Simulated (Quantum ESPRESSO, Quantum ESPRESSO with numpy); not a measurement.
## AlAs: pressure against V/V0, fitted and tested on a withheld row

System: AlAs, 1 Al and 1 As in the cell, space group F-43m. Cell as run: a = 4.050, b = 4.050, c = 4.050 Å, angles 60.0, 60.0, 60.0°, 2 atoms. From the study “AlAs: band edges against volume”.

Method: DFT PBE, scalar-relativistic, plane waves, PseudoDojo norm-conserving pseudopotentials, table sr-pbe-0.4.1-standard (Quantum ESPRESSO 7.5). Settings shared by all rows: cutoff 84 Ry, 6×6×6 k-mesh. A parabola through the 5 volumes nearest rest with the conduction minimum at X gives dE_g/dlnV = 1.62 eV at V/V0 = 1, and the pressures give a bulk modulus of 67 GPa there, so the gap moves by -24 meV/GPa. Semilocal functionals usually give gaps that are too small, and light masses that are too light along with them. Spin–orbit coupling is left out, which can shift and split bands of the heavier elements.

Symmetry fixes shape and sites; hole masses are thermal values and scatter by a few per cent.

Computed values, one withheld:

```csv
V/V0,pressure (GPa)
0.88,11.35
0.91,7.81
0.94,4.80
0.96,3.04
0.98,1.45
1,?
1.02,-1.25
1.04,-2.41
1.06,-3.44
```

Q: What pressure should the row at V/V0 = 1 hold? Fit a suitable law to the other rows.

**Law.** The bulk modulus is B = −dP/d ln V, and it changes with volume, so the pressure is fitted as a parabola in u = ln(V/0.98). In symbols, P = c0 + c1 u + c2 u², with pressure in GPa.

**Fit.** Least squares on 8 rows gives c0 = 1.4364, c1 = -74.4644 and c2 = 161.631.

```csv
V/V0,u,computed,fit,computed − fit
0.88,-0.10763,11.35,11.323,0.027
0.91,-0.074108,7.81,7.842,-0.032
0.94,-0.041673,4.80,4.820,-0.020
0.96,-0.020619,3.04,3.041,-0.001
0.98,0,1.45,1.436,0.014
1.02,0.040005,-1.25,-1.284,0.034
1.04,0.059423,-2.41,-2.418,0.008
1.06,0.078472,-3.44,-3.412,-0.028
```

At V = 0.98, where u = 0, the slope gives B = −dP/d ln V = 74.5 GPa. The fit crosses zero pressure at u = 0.0202, V = 1.

**Prediction.** At V/V0 = 1, u = 0.020203, so the law predicts -0.002 GPa. The computed value is 0.03 GPa, 0.032 above the prediction. The row lies between fitted rows, so this is an interpolation. The miss is 1.4 times the rms residual of the fit, 0.023.

Measured cost of this study's runs, whether or not they are used above (Quantum ESPRESSO's pw.x, PBE, AlAs, 2 atoms, cutoff 84 Ry), all on 4 MPI ranks of Arm Neoverse V2, shared host:

| run | k-mesh | dense mesh | runs | wall time |
| --- | --- | --- | --- | --- |
| SCF | 6×6×6 | – | 11 | 3.4 to 4.6 s each |
| cell relaxation | 6×6×6 | – | 1 | 18 s |
| states at fixed density | 14×14×14 | 14×14×14 | 7 | 17 to 18 s each |
| bands at fixed density | – | – | 18 | 9.1 to 42 s each |
| states at fixed density | 16×16×16 | 16×16×16 | 2 | 23 to 24 s each |

Each time is that of one step. Some steps read the files of earlier runs, which need not all be listed here.

[Launcher and loader lines and one remark on files are left out of these logs.]

[Logs are printed without paths, hosts, clocks, repeated set-up lines and the standing remarks that a program may print on its own settings, such as how far it seeks lower states.]

[Hosts, paths, dates, database ids (printed as entryN), source tags and the programs' standing remarks are cut or masked in the printed files.]
